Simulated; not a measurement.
# Na_Sr in SrO (Fm-3m), charge −1

Wanted: the geometry of Na_Sr at charge −1 in SrO (Fm-3m), and the states that it brings. We take a cell of 54 host atoms with 1 Sr taken out and 1 Na put in.

Method: plane-wave PAW DFT, r2SCAN; relaxation and single points of a defect supercell at fixed charge in a uniform background.

## Step 1: Set-up

The cell holds 54 atoms: 26 Sr, 27 O and 1 Na. Its edges and angles: a = 10.947 Å, b = 10.947 Å, c = 10.947 Å, α = 60.0°, β = 60.0°, γ = 60.0°. It derives from SrO (space group Fm-3m). Nearest the centre at fractional (0.500, 0.500, 0.500): Na27 at 0.00 Å, O30 at 2.58 Å, O36 at 2.58 Å, O52 at 2.58 Å, O48 at 2.58 Å, O46 at 2.58 Å, O34 at 2.58 Å, Sr11 at 3.65 Å. The cell carries charge −1.

Structure file:

```xyz
54
Lattice="0.0000 7.7404 7.7404 7.7404 0.0000 7.7404 7.7404 7.7404 0.0000" Properties=species:S:1:pos:R:3 pbc="T T T"
Sr    2.5801    2.5801    2.5801
O     0.0000    0.0000    0.0000
Sr    5.1603    5.1603    2.5801
O     2.5801    2.5801    0.0000
Sr    7.7404    7.7404    2.5801
O     5.1603    5.1603    0.0000
Sr    5.1603    2.5801    5.1603
O     2.5801    0.0000    2.5801
Sr    7.7404    5.1603    5.1603
O     5.1603    2.5801    2.5801
Sr   10.3205    7.7404    5.1603
O     7.7404    5.1603    2.5801
Sr    7.7404    2.5801    7.7404
O     5.1603    0.0000    5.1603
Sr   10.3205    5.1603    7.7404
O     7.7404    2.5801    5.1603
Sr   12.9007    7.7404    7.7404
O    10.3205    5.1603    5.1603
Sr    2.5801    5.1603    5.1603
O     0.0000    2.5801    2.5801
Sr    5.1603    7.7404    5.1603
O     2.5801    5.1603    2.5801
Sr    7.7404   10.3205    5.1603
O     5.1603    7.7404    2.5801
Sr    5.1603    5.1603    7.7404
O     2.5801    2.5801    5.1603
Na    7.7404    7.7404    7.7404
O     5.1603    5.1603    5.1603
Sr   10.3205   10.3205    7.7404
O     7.7404    7.7404    5.1603
Sr    7.7404    5.1603   10.3205
O     5.1603    2.5801    7.7404
Sr   10.3205    7.7404   10.3205
O     7.7404    5.1603    7.7404
Sr   12.9007   10.3205   10.3205
O    10.3205    7.7404    7.7404
Sr    2.5801    7.7404    7.7404
O     0.0000    5.1603    5.1603
Sr    5.1603   10.3205    7.7404
O     2.5801    7.7404    5.1603
Sr    7.7404   12.9007    7.7404
O     5.1603   10.3205    5.1603
Sr    5.1603    7.7404   10.3205
O     2.5801    5.1603    7.7404
Sr    7.7404   10.3205   10.3205
O     5.1603    7.7404    7.7404
Sr   10.3205   12.9007   10.3205
O     7.7404   10.3205    7.7404
Sr    7.7404    7.7404   12.9007
O     5.1603    5.1603   10.3205
Sr   10.3205   10.3205   12.9007
O     7.7404    7.7404   10.3205
Sr   12.9007   12.9007   12.9007
O    10.3205   10.3205   10.3205
```

Known beforehand: the electronic dielectric constant, 3.86, and the static one, 21.43, computed on the host (DFPT, PBEsol, on the r2SCAN cell), and a cell off the functional's own equilibrium shifts the ionic part.

The cell's shortest repeat is 10.9 Å.

## Step 2: Relaxation, r2SCAN

Random displacements of about 0.05 Å break the site symmetry at the start, so that the relaxation can reach a distorted minimum if there is one. Forces are taken at one point at (¼, ¼, ¼). The cell holds 1 electron more than the neutral one, with a uniform background that keeps it neutral on the whole.

The input, qm1.relax/input.yaml:

```yaml
crystal:
  lattice:
    - [0.0, 2.58013597, 2.58013597]
    - [2.58013597, 0.0, 2.58013597]
    - [2.58013597, 2.58013597, 0.0]
  atoms:
    - { symbol: Sr, position: [0.5, 0.5, 0.5] }
    - { symbol: O, position: [0.0, 0.0, 0.0] }
  supercell: [3, 3, 3]
  defects: [{ substitution: { at: 26, symbol: Na } }]
total_charge: -1
basis:
  ecutwfc: 500
  xc_grid: 2
hamiltonian:
  xc: r2scan
  pseudopotentials: { kind: paw, paw: { folder: soft_1 } }
kpoints:
  mp_grid: { grid: [1, 1, 1], shift: [0.25, 0.25, 0.25] }
scf:
  occupations: { method: fixed }
  max_iter: 60
output:
  forces: true
  charged_corrections: { epsilon: 3.86, static_epsilon: 21.43 }
relax:
  f_tol: 0.02
  max_steps: 80
  random_displacement: { amplitude: 0.05, seed: 5614 }
checkpoint:
  write: "../qm1.relax.run"
  compress: false
  write_wavefunctions: true
  write_every: 100000
```

On the command line:

```
$ dft run input.yaml --threads 4 --pin off --max-ram 15073MiB --backend cpu --events-out ev --progress --plain --runs-dir out
```

Numbers of over 12 decimals in the logs are rounded to 6 here.

Log:

```text
[... repeated set-up lines and file paths are left out, and long positions are rounded to six places ...]
Engine: dft, aarch64-unknown-linux-gnu
Pseudopotentials: kind: paw
Pseudopotential: Sr, paw, valence charge 10, recommended cutoff 500 eV (meta_gga), soft_1/Sr.paw
Pseudopotential: O, paw, valence charge 6, recommended cutoff 500 eV (meta_gga), soft_1/O.paw
Pseudopotential: Na, paw, valence charge 9, recommended cutoff 500 eV (meta_gga), soft_1/Na.paw
Functional definition: r2SCAN
  parameter k0 = 0.174
  parameter k1 = 0.065
  parameter a1 = 4.9479
  exchange = r2scan_x(k0 = k0, k1 = k1, a1 = a1)
  correlation = r2scan_c
Crystal: 54 atoms, lattice volume = 927.516 Å³
Basis set: ecut = 500 eV, 23505 PW (Γ), exchange–correlation on 160×160×160 points (8 copies of the dense FFT grid, shifted against one another)
Bands: 270, of which v1, the nominal top of the filled ones, is band 216 counted from 1 (215 counted from 0)
Symmetry: 1 space group operations
k-points: 1
Non-local potential: Sr, projectors of the file, l = 0: 3, l = 1: 2, l = 2: 2
Non-local potential: O, projectors of the file, l = 0: 2, l = 1: 2, l = 2: 1
Non-local potential: Na, projectors of the file, l = 0: 3, l = 1: 2, l = 2: 1
PAW form: soft (Blöchl's): semilocal exchange-correlation on the pseudo side does not see the compensation charge
PAW frozen core: Sr, regenerated for the run's functional (the file was generated under x = pbe(κ = 0.804, μ = 0.219515), c = pbe(β = 0.066725))
PAW frozen core: O, regenerated for the run's functional (the file was generated under x = pbe(κ = 0.804, μ = 0.219515), c = pbe(β = 0.066725))
PAW frozen core: Na, regenerated for the run's functional (the file was generated under x = pbe(κ = 0.804, μ = 0.219515), c = pbe(β = 0.066725))
PAW one-centre angular grid: Sr, 302 points (default); XC on 160 Gauss nodes
PAW one-centre angular grid: O, 302 points (default); XC on 160 Gauss nodes
PAW one-centre angular grid: Na, 302 points (default); XC on 317 of its mesh's 2451 points in the sphere
Initial density: superposition of atomic densities (chi_scale 0.1, normalization cell, long waves kept (reshape's long-wave potential 0.09 eV rms))
Initial wavefunctions: pseudopotential atomic-orbital guess
Functional: x = r2scan, c = r2scan; τ floored in thin density (d = 2e-4 eV/Å³)
SCF iter   1: F=—  HF=-109352.432446 eV  |F-HF|=—  |Δ(HF+E_count)|=         —  Δρ=7.71e-2  dr2=4.28e1  dr2_τ=1.82e0  ethr=3.10e-3  ⟨swp⟩=8.0  Hψ=953  notcnv=0  defer=54
preconditioner: auto → Resta (q_TF=auto, 2.402 Å⁻¹)  ε∞=3.2  [insulator: Δε(μ)=2.799 eV  Ē_g=16.011 eV  n_scr=228 (ndim 8)  ℏωp=23.5 eV  f_vac=0.000  ε∞_Penn≈3.2]
SCF iter   2: F=—  HF=-109351.223926 eV  |F-HF|=—  |Δ(HF+E_count)|=    1.21e0  Δρ=3.00e-2  dr2=1.05e1  dr2_τ=1.48e0  ethr=3.10e-3  ⟨swp⟩=9.0  Hψ=590  notcnv=0  defer=51
SCF iter   3: F=—  HF=-109350.888367 eV  |F-HF|=—  |Δ(HF+E_count)|=   3.36e-1  Δρ=1.56e-2  dr2=2.52e0  dr2_τ=1.13e-1  ethr=2.44e-3  ⟨swp⟩=2.0  Hψ=348  notcnv=0  defer=51
SCF iter   4: F=—  HF=-109351.759958 eV  |F-HF|=—  |Δ(HF+E_count)|=   8.72e-1  Δρ=4.10e-3  dr2=1.18e-1  dr2_τ=1.58e-2  ethr=5.84e-4  ⟨swp⟩=2.0  Hψ=409  notcnv=0  defer=51
SCF iter   5: F=—  HF=-109351.780936 eV  |F-HF|=—  |Δ(HF+E_count)|=   2.10e-2  Δρ=2.90e-3  dr2=6.52e-2  dr2_τ=7.38e-3  ethr=2.73e-5  ⟨swp⟩=6.0  Hψ=416  notcnv=0  defer=52
SCF iter   6: F=—  HF=-109351.769342 eV  |F-HF|=—  |Δ(HF+E_count)|=   1.16e-2  Δρ=4.77e-4  dr2=1.09e-3  dr2_τ=1.91e-4  ethr=1.51e-5  ⟨swp⟩=2.0  Hψ=452  notcnv=0  defer=52
SCF iter   7: F=—  HF=-109351.772110 eV  |F-HF|=—  |Δ(HF+E_count)|=   2.77e-3  Δρ=1.14e-4  dr2=8.46e-5  dr2_τ=1.12e-5  ethr=2.53e-7  ⟨swp⟩=2.0  Hψ=385  notcnv=0  defer=52
SCF iter   8: F=—  HF=-109351.772118 eV  |F-HF|=—  |Δ(HF+E_count)|=   7.96e-6  Δρ=6.15e-5  dr2=2.91e-5  dr2_τ=3.77e-6  ethr=2.31e-9  ⟨swp⟩=6.0  Hψ=1020  notcnv=0
SCF iter   9: F=-109351.772114 eV  HF=-109351.772115 eV  |F-HF|=6.50e-7  |Δ(HF+E_count)|=   3.13e-6  Δρ=1.30e-5  dr2=1.51e-6  dr2_τ=9.66e-8  ethr=2.31e-9  ⟨swp⟩=3.0  Hψ=977  notcnv=0
SCF 1 converged in 9 iterations: F = -109351.772114 eV  dr2 = 1.51e-6
  greatest PAW one-centre occupation: 1.002 electrons in one spin orbital (limit 2), on the Na atom at site 26 (counted from 0), in its partial waves of l = 0
relax step   1: F+E_penalty+E_count = -109351.77211405 eV  Δ(F+E_penalty+E_count) = +0.000e0 eV  max|allowed force component| = 1.054e0 eV/Å  Δτ_max = 0.0000 Å  (9 SCF iters, dr2 threshold 1.00e-5 eV, accepted)
[... the SCF cycles and remarks between the steps are left out from here to the last step ...]
relax step   2: F+E_penalty+E_count = -109351.60318894 eV  Δ(F+E_penalty+E_count) = +1.689e-1 eV  max|allowed force component| = 1.315e0 eV/Å  Δτ_max = 0.1949 Å  (7 SCF iters, dr2 threshold 6.94e-5 eV, rejected (line search))
relax step   3: F+E_penalty+E_count = -109352.54206806 eV  Δ(F+E_penalty+E_count) = -7.700e-1 eV  max|allowed force component| = 2.831e-1 eV/Å  Δτ_max = 0.0974 Å  (10 SCF iters, accepted)
relax step   4: F+E_penalty+E_count = -109352.60873367 eV  Δ(F+E_penalty+E_count) = -6.667e-2 eV  max|allowed force component| = 9.992e-3 eV/Å  Δτ_max = 0.0557 Å  (6 SCF iters, dr2 threshold 5.01e-6 eV, accepted)
iter 1 solved again at ethr=4.08e-10 eV; its pass at ethr=3.10e-3 eV (dr2=1.76e-6 eV) is discarded
SCF iter   1: F=—  HF=-109352.608734 eV  |F-HF|=—  |Δ(HF+E_count)|=         —  Δρ=1.53e-5  dr2=1.76e-6  dr2_τ=1.68e-7  ethr=4.08e-10  ⟨swp⟩=1.0  Hψ=675  notcnv=0  defer=51
SCF iter   2: F=—  HF=-109352.608734 eV  |F-HF|=—  |Δ(HF+E_count)|=   1.51e-7  Δρ=7.53e-6  dr2=5.06e-7  dr2_τ=5.64e-8  ethr=4.08e-10  ⟨swp⟩=2.0  Hψ=405  notcnv=0  defer=51
SCF iter   3: F=—  HF=-109352.608734 eV  |F-HF|=—  |Δ(HF+E_count)|=   1.16e-7  Δρ=4.08e-6  dr2=1.80e-7  dr2_τ=1.17e-8  ethr=1.17e-10  ⟨swp⟩=2.0  Hψ=439  notcnv=0  defer=51
SCF iter   4: F=-109352.608734 eV  HF=-109352.608734 eV  |F-HF|=1.00e-9  |Δ(HF+E_count)|=   5.39e-8  Δρ=6.02e-7  dr2=3.56e-9  dr2_τ=3.54e-10  ethr=2.31e-11  ⟨swp⟩=4.0  Hψ=895  notcnv=0
SCF 5 converged in 4 iterations: F = -109352.608734 eV  dr2 = 3.56e-9
relax step   5: F+E_penalty+E_count = -109352.60873424 eV  Δ(F+E_penalty+E_count) = -5.718e-7 eV  max|allowed force component| = 9.928e-3 eV/Å  Δτ_max = 0.0000 Å  (4 SCF iters, accepted)
NSCF: frozen V_eff on 1 k-points
the band table was solved once a step of the walk had ended and its energy, with any forces and stress, was formed, with the checks that follow a solve (1420 applications of the Hamiltonian). They found nothing against the state; [...]
iter 1 solved again at ethr=1.00e-12 eV; its pass at ethr=3.10e-3 eV (dr2=3.66e-9 eV) is discarded
SCF iter   1: F=—  HF=-109352.608734 eV  |F-HF|=—  |Δ(HF+E_count)|=         —  Δρ=6.00e-7  dr2=3.55e-9  dr2_τ=3.53e-10  ethr=1.00e-12  ⟨swp⟩=2.0  Hψ=964  notcnv=0
SCF iter   2: F=-109352.608734 eV  HF=-109352.608734 eV  |F-HF|=1.89e-10  |Δ(HF+E_count)|=  1.60e-10  Δρ=3.19e-7  dr2=1.26e-9  dr2_τ=7.38e-11  ethr=1.00e-12  ⟨swp⟩=3.0  Hψ=550  notcnv=0
SCF 6 converged in 2 iterations: F = -109352.608734 eV  dr2 = 1.26e-9
NSCF: frozen V_eff on 1 k-points
the band table was solved once a step of the walk had ended and its energy, with any forces and stress, was formed, with the checks that follow a solve (961 applications of the Hamiltonian). They found nothing against the state; [...]
SCF converged after 2 iterations
Free energy (F): -109352.608734 eV
Harris-Foulkes:  -109352.608734 eV  (|F-HF|=1.89e-10)
Internal energy: -109352.608734 eV  (E = F + TS)
E sigma→0 (E₀):  -109352.608734 eV
Fermi energy:    7.255113 eV
--- Per-component energies (eV) ---
  E_band       = -2114.455067
  E_kinetic    = 10839.262998
  E_local      = -24873.971533  (includes V_loc(G=0)·N_el)
  E_nonlocal   = 7725.316530
  E_hartree    = 6778.437672
  E_xc         = -6305.101390
  E_vxc        = -7339.421901  (∫ρ·V_xc dr)
  E_paw        = -75246.454747  (= ΣΔE_a)
  E_vpaw       = -2446.191072  (= ΣTr[D̂ρ^β])
  E_aug_tail   = 0.007498  (compensation charges beyond the density's cutoff)
  E_vtau       = 423.666386  (kinetic-family band-sum trace: ∫τ·v_τ [+ j·A + Jᵃ·Aᵃ] dr)
  E_ewald      = -28265.420143
  E_core_change = -4.685619  (= ΣΔE_core)
  E_smearing   = -0.000000  (= −TS)
  E_closure    = -0.000000  (closes the sum)
  E_deformation_potential = -18.246702  (in the stress; not in F)
  Σ components = -109352.608734   (vs F -109352.608734, Δ=0.00e0)
--- Forces (eV/Å), atoms counted from 1 ---
  atom   1  Sr     0.00089634    -0.00348555    -0.00096822
  atom   2  O     -0.00103019     0.00227172    -0.00003766
  [... 6 atoms left out ...]
  atom   9  Sr    -0.00071920    -0.00024987     0.00070410
  [... 1 atom left out ...]
  atom  11  Sr    -0.00081324     0.00004397     0.00204473
  [... 3 atoms left out ...]
  atom  15  Sr     0.00039798    -0.00259907     0.00376254
  [... 11 atoms left out ...]
  atom  27  Na     0.00223498    -0.00321643     0.00199860
  [... 2 atoms left out ...]
  atom  30  O     -0.00103239     0.00169390    -0.00931143
  [... 3 atoms left out ...]
  atom  34  O      0.00009259    -0.00854956     0.00060732
  [... 1 atom left out ...]
  atom  36  O      0.00848211     0.00253279     0.00080683
  [... 9 atoms left out ...]
  atom  46  O     -0.00667859    -0.00036819    -0.00178846
  [... 1 atom left out ...]
  atom  48  O      0.00028486     0.00999744     0.00345463
  [... 3 atoms left out ...]
  atom  52  O     -0.00078909     0.00344495     0.00849457
  [... 2 atoms left out ...]
  max |Σ_I F_I| component: 9.46e-3 eV/Å
--- Charged-cell corrections in eV (Makov–Payne, q = -1.000 e, ε = 21.430) ---
  F (periodic)     = -109352.608734  (uncorrected; the corrections below are reported, never added to it)
  E_corr1          = +0.099502  (monopole, q²α_M/2εL)
  F Makov-Payne    = -109352.509232  (F + E_corr1; no measured alignment; for a localised charge, not one spread in a band: unchecked)
  no potential alignment in this run, which stands beside a crystal: run the host's input off dft write-host-input, and read the two finished runs by dft place-levels (neither reads a slab, a wire or a sheet, whose cell leaves a vacuum)
--- Band table (eV) ---
  k-point 0: bands = ["-44.7282", "-26.1371", "-26.0985", "-26.0666", [... 262 left out ...] "15.3081", "15.3083", "15.3372", "15.3375"]
--- Relaxed structure (5 steps of the walk, 4 accepted, 0 SCFs on fresh bases) ---
  F+E_penalty+E_count = -109352.60873424 eV   max|allowed force component| = 9.928e-3 eV/Å
  atoms:
    - { symbol: Sr, position: [0.166483, 0.166157, 0.166444] }
    - { symbol: O, position: [-0.000131, -0.000132, -0.000134] }
    [... 6 atoms left out ...]
    - { symbol: Sr, position: [0.170828, 0.499746, 0.499910] }
    [... 1 atom left out ...]
    - { symbol: Sr, position: [0.170767, 0.499712, 0.829134] }
    [... 3 atoms left out ...]
    - { symbol: Sr, position: [0.170852, 0.828777, 0.499985] }
    [... 11 atoms left out ...]
    - { symbol: Na, position: [0.500111, 0.499407, 0.500098] }
    [... 2 atoms left out ...]
    - { symbol: O, position: [0.328277, 0.328171, 0.671498] }
    [... 3 atoms left out ...]
    - { symbol: O, position: [0.328258, 0.671404, 0.328236] }
    [... 1 atom left out ...]
    - { symbol: O, position: [0.328259, 0.671455, 0.671608] }
    [... 9 atoms left out ...]
    - { symbol: O, position: [0.671597, 0.328115, 0.328249] }
    [... 1 atom left out ...]
    - { symbol: O, position: [0.671491, 0.328181, 0.671539] }
    [... 3 atoms left out ...]
    - { symbol: O, position: [0.671565, 0.671480, 0.328250] }
    [... 2 atoms left out ...]
```

It took 1.7 min on 4 threads of Arm Neoverse V2, shared host; peak memory 2.2 GiB.

Step by step:

```csv
step,energy less that of the first step (eV),largest force component (eV/Å)
1,0.0000,1.0538
2,0.1689,1.3146
3,-0.7700,0.2831
4,-0.8366,0.0100
5,-0.8366,0.0099
```

Relaxation step 2 was tried and not accepted.

The atoms that moved most (Å, from the sites as typed, ahead of the random displacement, the mean shift of all atoms taken out):

```csv
atom,dx,dy,dz,length
O36,0.078,0.000,0.000,0.078
O34,0.000,-0.078,0.000,0.078
O52,0.001,0.000,0.078,0.078
O46,-0.077,0.000,0.000,0.077
O30,0.000,-0.001,-0.077,0.077
O48,0.000,0.076,0.000,0.076
Sr15,-0.033,0.033,-0.001,0.047
Sr33,-0.033,0.000,-0.033,0.046
```

The largest force component ends at 0.0099 eV/Å, within the tolerance of 0.02 eV/Å. The energy fell by 0.84 eV, counted from the randomly displaced start.

Neighbours of Na27 at the end:

```csv
atom,distance (Å)
O48,2.654
O30,2.656
O46,2.656
O52,2.659
O36,2.659
O34,2.660
Sr23,3.601
Sr39,3.601
Sr21,3.601
Sr29,3.602
Sr45,3.602
Sr43,3.603
Sr11,3.604
Sr25,3.604
Sr9,3.604
Sr33,3.604
```

(Part 1 of 2 ends here.)

[Logs are printed without paths, hosts, clocks, repeated set-up lines and the standing remarks that a program may print on its own settings, such as how far it seeks lower states.]

[Hosts, paths, dates, database ids (printed as entryN), source tags and the programs' standing remarks are cut or masked in the printed files.]

[A defect's name tells the site on which it was built; relaxed atoms can leave that site.]

[For some hosts the program warned that the k-mesh of the response run may be too coarse for force constants and the static dielectric constant; such warnings are not shown here.]
